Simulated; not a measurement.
# V2CoS4: which magnetic order is lowest

Wanted: the moments of V2CoS4 and the energy of each order that was tried.

Method: PBEsol with U = 3.5 eV on Co d and U = 3.2 eV on V d; plane-wave spin-polarised DFT, collinear, default PAW files, self-consistent single point.

Report form: the programs' logs are mostly left out.

### 1. Starting point

The structure is monoclinic, space group C2/m (No. 12). Conventional cell: a = 12.239 Å, b = 3.262 Å, c = 5.812 Å, α = 90.00°, β = 116.63°, γ = 90.00°. V has 6 S at 2.29 to 2.55 Å nearest. Nearest to Co lie 6 S at 2.33 to 2.38 Å. S has 2 Co at 2.38 Å and 3 V at 2.45 to 2.55 Å nearest. Nearest to S lie 3 V at 2.29 to 2.30 Å and 1 Co at 2.33 Å. Farther neighbours and most contacts between anions are not listed.

Structure file:

```cif
data_structure
_symmetry_space_group_name_H-M 'P 1'
_symmetry_Int_Tables_number 1
_cell_length_a 6.3329
_cell_length_b 6.3329
_cell_length_c 5.8119
_cell_angle_alpha 115.666
_cell_angle_beta 115.666
_cell_angle_gamma 29.850
_cell_volume 103.71
loop_
_atom_site_label
_atom_site_type_symbol
_atom_site_fract_x
_atom_site_fract_y
_atom_site_fract_z
_atom_site_occupancy
V1 V 0.74308 0.74308 0.68900 1
V2 V 0.25692 0.25692 0.31100 1
Co3 Co 0.00000 0.00000 0.00000 1
S4 S 0.63722 0.63722 0.97977 1
S5 S 0.36278 0.36278 0.02023 1
S6 S 0.89197 0.89197 0.55163 1
S7 S 0.10803 0.10803 0.44837 1
```

### 2. Run 1 (ferro +++)

A self-consistent run from these starting moments shows which magnetic state they lead to.

All moments start parallel, the simplest order.

input.yaml reads:

```yaml
crystal:
  lattice:
    - [6.1192819888, -1.63110074, 0.0]
    - [6.1192819888, 1.63110074, 0.0]
    - [-2.6051933378, 0.0, 5.1953305804]
  atoms:
    - { symbol: V, position: [0.74307594, 0.74307594, 0.68899794], spin: 2.0 }
    - { symbol: V, position: [0.25692406, 0.25692406, 0.31100206], spin: 2.0 }
    - { symbol: Co, position: [0.0, 0.0, 0.0], spin: 3.0 }
    - { symbol: S, position: [0.63722479, 0.63722479, 0.97976841] }
    - { symbol: S, position: [0.36277521, 0.36277521, 0.02023159] }
    - { symbol: S, position: [0.89196851, 0.89196851, 0.55162818] }
    - { symbol: S, position: [0.10803149, 0.10803149, 0.44837182] }
magnetization:
  spin_polarized: true
kpoints:
  mp_grid: { grid: [10, 10, 6] }
hamiltonian:
  xc: pbesol
  hubbard:
    sites: [{ species: Co, l: d, u_eff: 3.5 }, { species: V, l: d, u_eff: 3.2 }]
    projectors: ortho-atomic
scf:
  occupations: { method: fermi_dirac, width: 0.1 }
checkpoint:
  write: ground.run
  compress: false
  write_wavefunctions: false
  write_every: 100000
```

Run with:

```
> dft run input.yaml --threads 4 --pin off --max-ram 8192MiB --backend cpu --events-out ev --progress --plain --runs-dir out
```

Elapsed: 5.1 min, on 4 threads of Arm Neoverse V2, shared host; peak memory 2.4 GiB; 20 min of CPU time.

Site moment by atom:

| atom | site moment (μB) |
| --- | --- |
| V1 | 1.78 |
| V2 | 1.78 |
| Co3 | 1.26 |
| S4 | -0.15 |
| S5 | -0.15 |
| S6 | -0.15 |
| S7 | -0.15 |

The run ends ferromagnetic, with moments up to 1.78 μB.

### 3. Run 2 (ferri +−+)

Opposed moments come next; the k mesh has the same density, so that energies compare.

The shells start from the occupation matrices of the lowest run so far, in the hope that the orders share one orbital state.

input.yaml reads:

```yaml
crystal:
  lattice:
    - [6.1192819888, -1.63110074, 0.0]
    - [6.1192819888, 1.63110074, 0.0]
    - [-2.6051933378, 0.0, 5.1953305804]
  atoms:
    - { symbol: V, position: [0.74307594, 0.74307594, 0.68899794], spin: 2.0 }
    - { symbol: V, position: [0.25692406, 0.25692406, 0.31100206], spin: -2.0 }
    - { symbol: Co, position: [0.0, 0.0, 0.0], spin: 3.0 }
    - { symbol: S, position: [0.63722479, 0.63722479, 0.97976841] }
    - { symbol: S, position: [0.36277521, 0.36277521, 0.02023159] }
    - { symbol: S, position: [0.89196851, 0.89196851, 0.55162818] }
    - { symbol: S, position: [0.10803149, 0.10803149, 0.44837182] }
magnetization:
  spin_polarized: true
kpoints:
  mp_grid: { grid: [10, 10, 6] }
hamiltonian:
  xc: pbesol
  hubbard:
    occupation_matrices:
      a0_more:
        matrix:
          - [0.8648, 0.0121, 0.0, 0.1278, 0.0]
          - [0.0121, 0.4815, 0.0, -0.1427, 0.0]
          - [0.0, 0.0, 0.405, 0.0, 0.0919]
          - [0.1278, -0.1427, 0.0, 0.6511, 0.0]
          - [0.0, 0.0, 0.0919, 0.0, 0.6449]
      a0_less:
        matrix:
          - [0.0753, -0.0225, 0.0, -0.0251, 0.0]
          - [-0.0225, 0.1841, 0.0, 0.0647, 0.0]
          - [0.0, 0.0, 0.2261, 0.0, -0.072]
          - [-0.0251, 0.0647, 0.0, 0.1614, 0.0]
          - [0.0, 0.0, -0.072, 0.0, 0.1242]
      a1_more:
        matrix:
          - [0.8648, 0.0121, 0.0, 0.1278, 0.0]
          - [0.0121, 0.4815, 0.0, -0.1427, 0.0]
          - [0.0, 0.0, 0.405, 0.0, 0.0919]
          - [0.1278, -0.1427, 0.0, 0.6511, 0.0]
          - [0.0, 0.0, 0.0919, 0.0, 0.6449]
      a1_less:
        matrix:
          - [0.0753, -0.0225, 0.0, -0.0251, 0.0]
          - [-0.0225, 0.1841, 0.0, 0.0647, 0.0]
          - [0.0, 0.0, 0.2261, 0.0, -0.072]
          - [-0.0251, 0.0647, 0.0, 0.1614, 0.0]
          - [0.0, 0.0, -0.072, 0.0, 0.1242]
      a2_more:
        matrix:
          - [0.8425, 0.0218, 0.0, -0.0016, 0.0]
          - [0.0218, 0.9617, 0.0, 0.0041, 0.0]
          - [0.0, 0.0, 0.969, 0.0, -0.0147]
          - [-0.0016, 0.0041, 0.0, 0.9701, 0.0]
          - [0.0, 0.0, -0.0147, 0.0, 0.8337]
      a2_less:
        matrix:
          - [0.2178, 0.0596, 0.0, 0.008, 0.0]
          - [0.0596, 0.9262, 0.0, 0.0168, 0.0]
          - [0.0, 0.0, 0.9629, 0.0, -0.0586]
          - [0.008, 0.0168, 0.0, 0.9648, 0.0]
          - [0.0, 0.0, -0.0586, 0.0, 0.229]
    sites:
      - { site: 0, l: d, u_eff: 3.2, starting_ns: [{ spin: up, occupation_matrix: a0_more }, { spin: down, occupation_matrix: a0_less }] }
      - { site: 1, l: d, u_eff: 3.2, starting_ns: [{ spin: up, occupation_matrix: a1_less }, { spin: down, occupation_matrix: a1_more }] }
      - { site: 2, l: d, u_eff: 3.5, starting_ns: [{ spin: up, occupation_matrix: a2_more }, { spin: down, occupation_matrix: a2_less }] }
    projectors: ortho-atomic
scf:
  occupations: { method: fermi_dirac, width: 0.1 }
  lower_state_search: "off"
checkpoint:
  write: ground.run
  compress: false
  write_wavefunctions: false
  write_every: 100000
output:
  write_density: true
  write_potential: true
  elf: true
  volumetric_format: npy
```

Elapsed: 82 s, on 4 threads; peak memory 1.5 GiB; 5.4 min of CPU time.

Site moment by atom:

| atom | site moment (μB) |
| --- | --- |
| V1 | 1.42 |
| V2 | -1.39 |
| Co3 | 1.27 |
| S4 | -0.06 |
| S5 | -0.11 |
| S6 | -0.01 |
| S7 | -0.06 |

The program warns that the typed orbital occupations were not kept in this run.

The run ends ferrimagnetic, with moments up to 1.42 μB, 8.39 meV an atom above the first run in free energy.

Spin density in the ac plane of the conventional cell at fractional y = 0.000, with atoms of V and Co and S within 0.2 Å of it.

Ten even steps from '0' (-1.5 e/Å³) to '9' (4.0 e/Å³), each cell a mean:
```
6322222222222222222222222222222236
3222222222222222222222222232222234
2222222222222222222222222333222233
2222222222222222222222223442222222
2222222222222222222222224643222222
2222222222222222222222224532222222
2222222222222222222222234322222222
2222222222222222222222233322222222
2222222221222222222222222222222222
2222222210222222222222222222222222
2222222200222222222222222222222222
2222222200222222222222222222222222
2222222112222222222222222222222222
3322222222222222222222222222222222
5422222222222222222222222222222223
9422222222222222222222222222222236
```
Columns run along a (12.2 Å), rows up along c (5.8 Å), edges of the conventional cell, whose origin can differ from the input's. Atoms in or near the plane, at fractional coordinates: V at (0.74, 0.69), V at (0.26, 0.31), Co at (0.00, 0.00), S at (0.64, 0.98), S at (0.36, 0.02), S at (0.89, 0.55), S at (0.11, 0.45).

Valence density in the ac plane of the conventional cell at fractional y = 0.000, with atoms of V and Co and S within 0.2 Å of it. It is the smooth field of the valence electrons, not physical close to the nuclei.

Ten steps, logarithmic in the rise over the least value, from '0' (0 e/Å³) to '9' (43 e/Å³), each cell a mean:
```
8510000001222210001221221000000258
4200000001222100001222221011000245
1000000001111000001122111232100112
0000000000000000000111113664111111
0000000000000000000000036764112221
0000111100000000000000146752122221
0012222100000000000000135421221221
0122222101100000000000012111221221
0121122123310000000000000011222210
1222221256520000000000000011221100
1222212577520000000000000001110000
1121112576410000000000000000000000
1111002453111111000000111000000000
3321001221122221000001221100000001
7631000001122221000012222100000025
9731000001220221000121122000000148
```
Columns run along a (12.2 Å), rows up along c (5.8 Å), edges of the conventional cell, whose origin can differ from the input's. Atoms in or near the plane, at fractional coordinates: V at (0.74, 0.69), V at (0.26, 0.31), Co at (0.00, 0.00), S at (0.64, 0.98), S at (0.36, 0.02), S at (0.89, 0.55), S at (0.11, 0.45).

ELF in the ac plane of the conventional cell at fractional y = 0.000, with atoms of V and Co and S within 0.2 Å of it. It is the smooth field of the valence electrons, not physical close to the nuclei.

Values, 9 rows by 16 columns, each cell a mean:
```
0.50 0.15 0.09 0.13 0.68 0.59 0.62 0.26 0.46 0.65 0.49 0.63 0.15 0.14 0.20 0.56
0.17 0.07 0.04 0.16 0.65 0.65 0.24 0.08 0.46 0.82 0.77 0.33 0.49 0.14 0.27 0.21
0.27 0.13 0.34 0.27 0.26 0.15 0.05 0.04 0.16 0.39 0.23 0.60 0.65 0.38 0.77 0.77
0.31 0.67 0.73 0.56 0.22 0.14 0.12 0.05 0.02 0.08 0.13 0.62 0.40 0.63 0.35 0.78
0.55 0.50 0.47 0.51 0.30 0.15 0.13 0.04 0.03 0.13 0.13 0.22 0.45 0.63 0.51 0.61
0.76 0.55 0.64 0.41 0.70 0.24 0.09 0.04 0.03 0.09 0.11 0.18 0.42 0.69 0.63 0.25
0.61 0.69 0.36 0.58 0.61 0.29 0.56 0.33 0.05 0.04 0.18 0.35 0.23 0.22 0.09 0.15
0.21 0.20 0.14 0.34 0.31 0.78 0.82 0.63 0.12 0.27 0.68 0.77 0.26 0.05 0.07 0.17
0.75 0.23 0.16 0.13 0.55 0.46 0.48 0.56 0.25 0.63 0.38 0.71 0.20 0.10 0.15 0.49
```
Columns run along a (12.2 Å), rows up along c (5.8 Å), edges of the conventional cell, whose origin can differ from the input's. Atoms in or near the plane, at fractional coordinates: V at (0.74, 0.69), V at (0.26, 0.31), Co at (0.00, 0.00), S at (0.64, 0.98), S at (0.36, 0.02), S at (0.89, 0.55), S at (0.11, 0.45).

### 4. Start 3: antiferro q=(0,0,1/2) +−+−+−

Wavevectors q are in fractions of the reciprocal vectors of the first cell as typed.

The shells start from the occupation matrices of the lowest run so far, in the hope that the orders share one orbital state.

This order needs a doubled cell of 14 atoms.

Edit input.yaml of step 3 so:

```diff
@@ -4,11 +4,18 @@
     - [6.1192819888, 1.63110074, 0.0]
-    - [-2.6051933378, 0.0, 5.1953305804]
+    - [-5.2103866756, 0.0, 10.3906611608]
   atoms:
-    - { symbol: V, position: [0.74307594, 0.74307594, 0.68899794], spin: 2.0 }
-    - { symbol: V, position: [0.25692406, 0.25692406, 0.31100206], spin: -2.0 }
+    - { symbol: V, position: [0.74307594, 0.74307594, 0.34449897], spin: 2.0 }
+    - { symbol: V, position: [0.74307594, 0.74307594, 0.84449897], spin: -2.0 }
+    - { symbol: V, position: [0.25692406, 0.25692406, 0.15550103], spin: 2.0 }
+    - { symbol: V, position: [0.25692406, 0.25692406, 0.65550103], spin: -2.0 }
     - { symbol: Co, position: [0.0, 0.0, 0.0], spin: 3.0 }
-    - { symbol: S, position: [0.63722479, 0.63722479, 0.97976841] }
-    - { symbol: S, position: [0.36277521, 0.36277521, 0.02023159] }
-    - { symbol: S, position: [0.89196851, 0.89196851, 0.55162818] }
-    - { symbol: S, position: [0.10803149, 0.10803149, 0.44837182] }
+    - { symbol: Co, position: [0.0, 0.0, 0.5], spin: -3.0 }
+    - { symbol: S, position: [0.63722479, 0.63722479, 0.489884205] }
+    - { symbol: S, position: [0.63722479, 0.63722479, 0.989884205] }
+    - { symbol: S, position: [0.36277521, 0.36277521, 0.010115795] }
+    - { symbol: S, position: [0.36277521, 0.36277521, 0.510115795] }
+    - { symbol: S, position: [0.89196851, 0.89196851, 0.27581409] }
+    - { symbol: S, position: [0.89196851, 0.89196851, 0.77581409] }
+    - { symbol: S, position: [0.10803149, 0.10803149, 0.22418591] }
+    - { symbol: S, position: [0.10803149, 0.10803149, 0.72418591] }
 magnetization:
@@ -16,3 +23,3 @@
 kpoints:
-  mp_grid: { grid: [10, 10, 6] }
+  mp_grid: { grid: [10, 10, 3] }
 hamiltonian:
@@ -65,4 +72,7 @@
       - { site: 0, l: d, u_eff: 3.2, starting_ns: [{ spin: up, occupation_matrix: a0_more }, { spin: down, occupation_matrix: a0_less }] }
-      - { site: 1, l: d, u_eff: 3.2, starting_ns: [{ spin: up, occupation_matrix: a1_less }, { spin: down, occupation_matrix: a1_more }] }
-      - { site: 2, l: d, u_eff: 3.5, starting_ns: [{ spin: up, occupation_matrix: a2_more }, { spin: down, occupation_matrix: a2_less }] }
+      - { site: 1, l: d, u_eff: 3.2, starting_ns: [{ spin: up, occupation_matrix: a0_less }, { spin: down, occupation_matrix: a0_more }] }
+      - { site: 2, l: d, u_eff: 3.2, starting_ns: [{ spin: up, occupation_matrix: a1_more }, { spin: down, occupation_matrix: a1_less }] }
+      - { site: 3, l: d, u_eff: 3.2, starting_ns: [{ spin: up, occupation_matrix: a1_less }, { spin: down, occupation_matrix: a1_more }] }
+      - { site: 4, l: d, u_eff: 3.5, starting_ns: [{ spin: up, occupation_matrix: a2_more }, { spin: down, occupation_matrix: a2_less }] }
+      - { site: 5, l: d, u_eff: 3.5, starting_ns: [{ spin: up, occupation_matrix: a2_less }, { spin: down, occupation_matrix: a2_more }] }
     projectors: ortho-atomic
@@ -76,6 +86 @@
   write_every: 100000
-output:
-  write_density: true
-  write_potential: true
-  elf: true
-  volumetric_format: npy
```

Elapsed: 1.7 min, on 4 threads; peak memory 2.5 GiB; 6.6 min of CPU time.

Site moment by atom:

| atom | site moment (μB) |
| --- | --- |
| V1 | 1.71 |
| V2 | -1.71 |
| V3 | 1.73 |
| V4 | -1.73 |
| Co5 | 1.26 |
| Co6 | -1.26 |
| S7 | 0.07 |
| S8 | -0.07 |
| S9 | -0.06 |
| S10 | 0.06 |
| S11 | -0.10 |
| S12 | 0.10 |
| S13 | -0.13 |
| S14 | 0.13 |

The run ends antiferromagnetic, with moments up to 1.73 μB, 26.1 meV an atom above the first run in free energy.

### 5. Run 4 (antiferro q=(0,0,1/2) +−−++−)

The shells start from the occupation matrices of the lowest run so far, in the hope that the orders share one orbital state.

This order needs a doubled cell of 14 atoms.

Edit input.yaml of step 4 so:

```diff
@@ -8,4 +8,4 @@
     - { symbol: V, position: [0.74307594, 0.74307594, 0.84449897], spin: -2.0 }
-    - { symbol: V, position: [0.25692406, 0.25692406, 0.15550103], spin: 2.0 }
-    - { symbol: V, position: [0.25692406, 0.25692406, 0.65550103], spin: -2.0 }
+    - { symbol: V, position: [0.25692406, 0.25692406, 0.15550103], spin: -2.0 }
+    - { symbol: V, position: [0.25692406, 0.25692406, 0.65550103], spin: 2.0 }
     - { symbol: Co, position: [0.0, 0.0, 0.0], spin: 3.0 }
@@ -73,4 +73,4 @@
       - { site: 1, l: d, u_eff: 3.2, starting_ns: [{ spin: up, occupation_matrix: a0_less }, { spin: down, occupation_matrix: a0_more }] }
-      - { site: 2, l: d, u_eff: 3.2, starting_ns: [{ spin: up, occupation_matrix: a1_more }, { spin: down, occupation_matrix: a1_less }] }
-      - { site: 3, l: d, u_eff: 3.2, starting_ns: [{ spin: up, occupation_matrix: a1_less }, { spin: down, occupation_matrix: a1_more }] }
+      - { site: 2, l: d, u_eff: 3.2, starting_ns: [{ spin: up, occupation_matrix: a1_less }, { spin: down, occupation_matrix: a1_more }] }
+      - { site: 3, l: d, u_eff: 3.2, starting_ns: [{ spin: up, occupation_matrix: a1_more }, { spin: down, occupation_matrix: a1_less }] }
       - { site: 4, l: d, u_eff: 3.5, starting_ns: [{ spin: up, occupation_matrix: a2_more }, { spin: down, occupation_matrix: a2_less }] }
```

The job ended after 55 s (4 threads; peak memory 2.6 GiB).

The program warns that the typed orbital occupations were not kept in this run.

The run ends antiferromagnetic, with moments up to 1.41 μB, 1.99 meV an atom below the first run in free energy.

### 6. Start 5: ferro +++

The same order again, its shells started from the orbital state of the lowest run.

input.yaml reads:

```yaml
crystal:
  lattice:
    - [6.1192819888, -1.63110074, 0.0]
    - [6.1192819888, 1.63110074, 0.0]
    - [-2.6051933378, 0.0, 5.1953305804]
  atoms:
    - { symbol: V, position: [0.74307594, 0.74307594, 0.68899794], spin: 2.0 }
    - { symbol: V, position: [0.25692406, 0.25692406, 0.31100206], spin: 2.0 }
    - { symbol: Co, position: [0.0, 0.0, 0.0], spin: 3.0 }
    - { symbol: S, position: [0.63722479, 0.63722479, 0.97976841] }
    - { symbol: S, position: [0.36277521, 0.36277521, 0.02023159] }
    - { symbol: S, position: [0.89196851, 0.89196851, 0.55162818] }
    - { symbol: S, position: [0.10803149, 0.10803149, 0.44837182] }
magnetization:
  spin_polarized: true
kpoints:
  mp_grid: { grid: [10, 10, 6] }
hamiltonian:
  xc: pbesol
  hubbard:
    occupation_matrices:
      a0_more:
        matrix:
          - [0.8591, 0.103, 0.0, -0.0285, 0.0]
          - [0.103, 0.3428, 0.0, 0.0428, 0.0]
          - [0.0, 0.0, 0.4942, 0.0, 0.1965]
          - [-0.0285, 0.0428, 0.0, 0.2685, 0.0]
          - [0.0, 0.0, 0.1965, 0.0, 0.8151]
      a0_less:
        matrix:
          - [0.1159, -0.0079, 0.0, -0.0595, 0.0]
          - [-0.0079, 0.2202, 0.0, 0.0255, 0.0]
          - [0.0, 0.0, 0.2588, 0.0, -0.0783]
          - [-0.0595, 0.0255, 0.0, 0.2401, 0.0]
          - [0.0, 0.0, -0.0783, 0.0, 0.1972]
      a1_more:
        matrix:
          - [0.8591, 0.103, 0.0, -0.0285, 0.0]
          - [0.103, 0.3428, 0.0, 0.0428, 0.0]
          - [0.0, 0.0, 0.4942, 0.0, 0.1965]
          - [-0.0285, 0.0428, 0.0, 0.2685, 0.0]
          - [0.0, 0.0, 0.1965, 0.0, 0.8151]
      a1_less:
        matrix:
          - [0.1159, -0.0079, 0.0, -0.0595, 0.0]
          - [-0.0079, 0.2202, 0.0, 0.0255, 0.0]
          - [0.0, 0.0, 0.2588, 0.0, -0.0783]
          - [-0.0595, 0.0255, 0.0, 0.2401, 0.0]
          - [0.0, 0.0, -0.0783, 0.0, 0.1972]
      a2_more:
        matrix:
          - [0.8601, 0.029, 0.0, -0.0111, 0.0]
          - [0.029, 0.9513, 0.0, 0.0145, 0.0]
          - [0.0, 0.0, 0.9722, 0.0, -0.013]
          - [-0.0111, 0.0145, 0.0, 0.9689, 0.0]
          - [0.0, 0.0, -0.013, 0.0, 0.8545]
      a2_less:
        matrix:
          - [0.2537, -0.0216, 0.0, 0.0083, 0.0]
          - [-0.0216, 0.8593, 0.0, 0.044, 0.0]
          - [0.0, 0.0, 0.954, 0.0, -0.0547]
          - [0.0083, 0.044, 0.0, 0.9474, 0.0]
          - [0.0, 0.0, -0.0547, 0.0, 0.2555]
    sites:
      - { site: 0, l: d, u_eff: 3.2, starting_ns: [{ spin: up, occupation_matrix: a0_more }, { spin: down, occupation_matrix: a0_less }] }
      - { site: 1, l: d, u_eff: 3.2, starting_ns: [{ spin: up, occupation_matrix: a1_more }, { spin: down, occupation_matrix: a1_less }] }
      - { site: 2, l: d, u_eff: 3.5, starting_ns: [{ spin: up, occupation_matrix: a2_more }, { spin: down, occupation_matrix: a2_less }] }
    projectors: ortho-atomic
scf:
  occupations: { method: fermi_dirac, width: 0.1 }
  lower_state_search: "off"
checkpoint:
  write: ground.run
  compress: false
  write_wavefunctions: false
  write_every: 100000
```

It took 41 s on 4 threads; peak memory 1.5 GiB; 2.7 min of CPU time.

The program warns that the typed orbital occupations were not kept in this run.

The run ends ferromagnetic, with moments up to 1.78 μB.

It ends on the same state as the earlier run of this order.

### 7. Start 6: ferri +−+

An open shell under U can end in several orbital states, so this order is run again from the occupation matrices of the lowest run so far.

Edit input.yaml of step 6 so:

```diff
@@ -7,3 +7,3 @@
     - { symbol: V, position: [0.74307594, 0.74307594, 0.68899794], spin: 2.0 }
-    - { symbol: V, position: [0.25692406, 0.25692406, 0.31100206], spin: 2.0 }
+    - { symbol: V, position: [0.25692406, 0.25692406, 0.31100206], spin: -2.0 }
     - { symbol: Co, position: [0.0, 0.0, 0.0], spin: 3.0 }
@@ -65,3 +65,3 @@
       - { site: 0, l: d, u_eff: 3.2, starting_ns: [{ spin: up, occupation_matrix: a0_more }, { spin: down, occupation_matrix: a0_less }] }
-      - { site: 1, l: d, u_eff: 3.2, starting_ns: [{ spin: up, occupation_matrix: a1_more }, { spin: down, occupation_matrix: a1_less }] }
+      - { site: 1, l: d, u_eff: 3.2, starting_ns: [{ spin: up, occupation_matrix: a1_less }, { spin: down, occupation_matrix: a1_more }] }
       - { site: 2, l: d, u_eff: 3.5, starting_ns: [{ spin: up, occupation_matrix: a2_more }, { spin: down, occupation_matrix: a2_less }] }
```

Wall time 59 s (4 threads); peak memory 1.5 GiB; 3.9 min of CPU time.

The run ends ferrimagnetic, with moments up to 1.42 μB, 8.39 meV an atom above the first run in free energy.

It ends on the same state as the earlier run of this order.

(Part 1 of 2 ends here.)

[Logs and program files are shortened in this print: banners, set-up blocks, solver, clock and traceback lines can be left out without a mark of their own.]

[Logs are printed without paths, hosts, clocks, repeated set-up lines and the standing remarks that a program may print on its own settings, such as how far it seeks lower states.]

[Hosts, paths, dates, database ids (printed as entryN), source tags and the programs' standing remarks are cut or masked in the printed files.]

[Where a cell is said to come from a database of computed structures, the database is the Materials Project.]
